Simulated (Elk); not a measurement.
**CaS (Fm-3m): refractive index against wavelength**

The refractive index of CaS (Fm-3m) below the direct gap (3.00 eV on the mesh) is read from one computed spectrum, n = √(Re ε).

Symmetry: Fm-3m, No. 225, cubic system. The conventional cell has a = 5.686 Å, b = 5.686 Å, c = 5.686 Å, α = 90.00°, β = 90.00°, γ = 90.00°. Around Ca on site a lie 6 S at 2.84 Å. S on site b is surrounded by 6 Ca at 2.84 Å.

Method: Elk 11.2.3 (patched build), LDA, independent particles, k-mesh 10×10×10, Lorentzian half width 0.15 eV.

Launch of the response step: `OMP_NUM_THREADS=4 elk`. The run took 7 s, its band step included, on 4 threads of Arm Neoverse V1 (shared host).

```
wavelength (nm)  photon energy E (eV)       n
           2000                 0.620  2.3545
           1550                 0.800  2.3631
           1310                 0.946  2.3720
           1064                 1.165  2.3886
            850                 1.459  2.4179
            700                 1.771  2.4603
            633                 1.959       ?
```

In the single-oscillator model n² − 1 = E₀E_d/(E₀² − E²), so 1/(n² − 1) = E₀/E_d − E²/(E₀E_d) is linear in E².

Working, on the rows shown:

| x = E² (eV²) | y = 1/(n² − 1) |
| --- | --- |
| 0.384302 | 0.220086 |
| 0.639837 | 0.218139 |
| 0.895757 | 0.216152 |
| 1.35784 | 0.212521 |
| 2.12762 | 0.206346 |
| 3.13716 | 0.197899 |

Means: x̄ = 1.4238, ȳ = 0.21186. Σ(x − x̄)(y − ȳ) = -0.04358, Σ(x − x̄)² = 5.409. Slope = -0.04358 / 5.409 = -0.008057; intercept = ȳ − slope · x̄ = 0.22333. Turned back into n, the line misses the rows shown by at most 0.00079.

Fill in the last column of the withheld row.

At x = 3.8364 the line gives y = 0.19242, that is 2.4894. The run gave 2.4928, so the extrapolation is off by 0.0034, 2 % of the range in the table.

Refitted with all rows, the slope is -0.008182 and the intercept 0.22346. These give E₀ = √(intercept/−slope) = 5.23 eV and E_d = E₀/intercept = 23.4 eV; E₀ is 1.7 times the direct gap. The electronic limit at long wavelengths, without lattice vibrations, is n = √(1 + 1/intercept) = 2.340. The cell comes from an older database entry, whose edges can be off by a per cent or so. Excitons are left out and so are local fields; LDA gaps are as a rule too small. The values come from a sum over the points of one k-mesh and carry its error, which grows as the direct gap shrinks.

[Logs are printed without paths, hosts, clocks, repeated set-up lines and the standing remarks that a program may print on its own settings, such as how far it seeks lower states.]
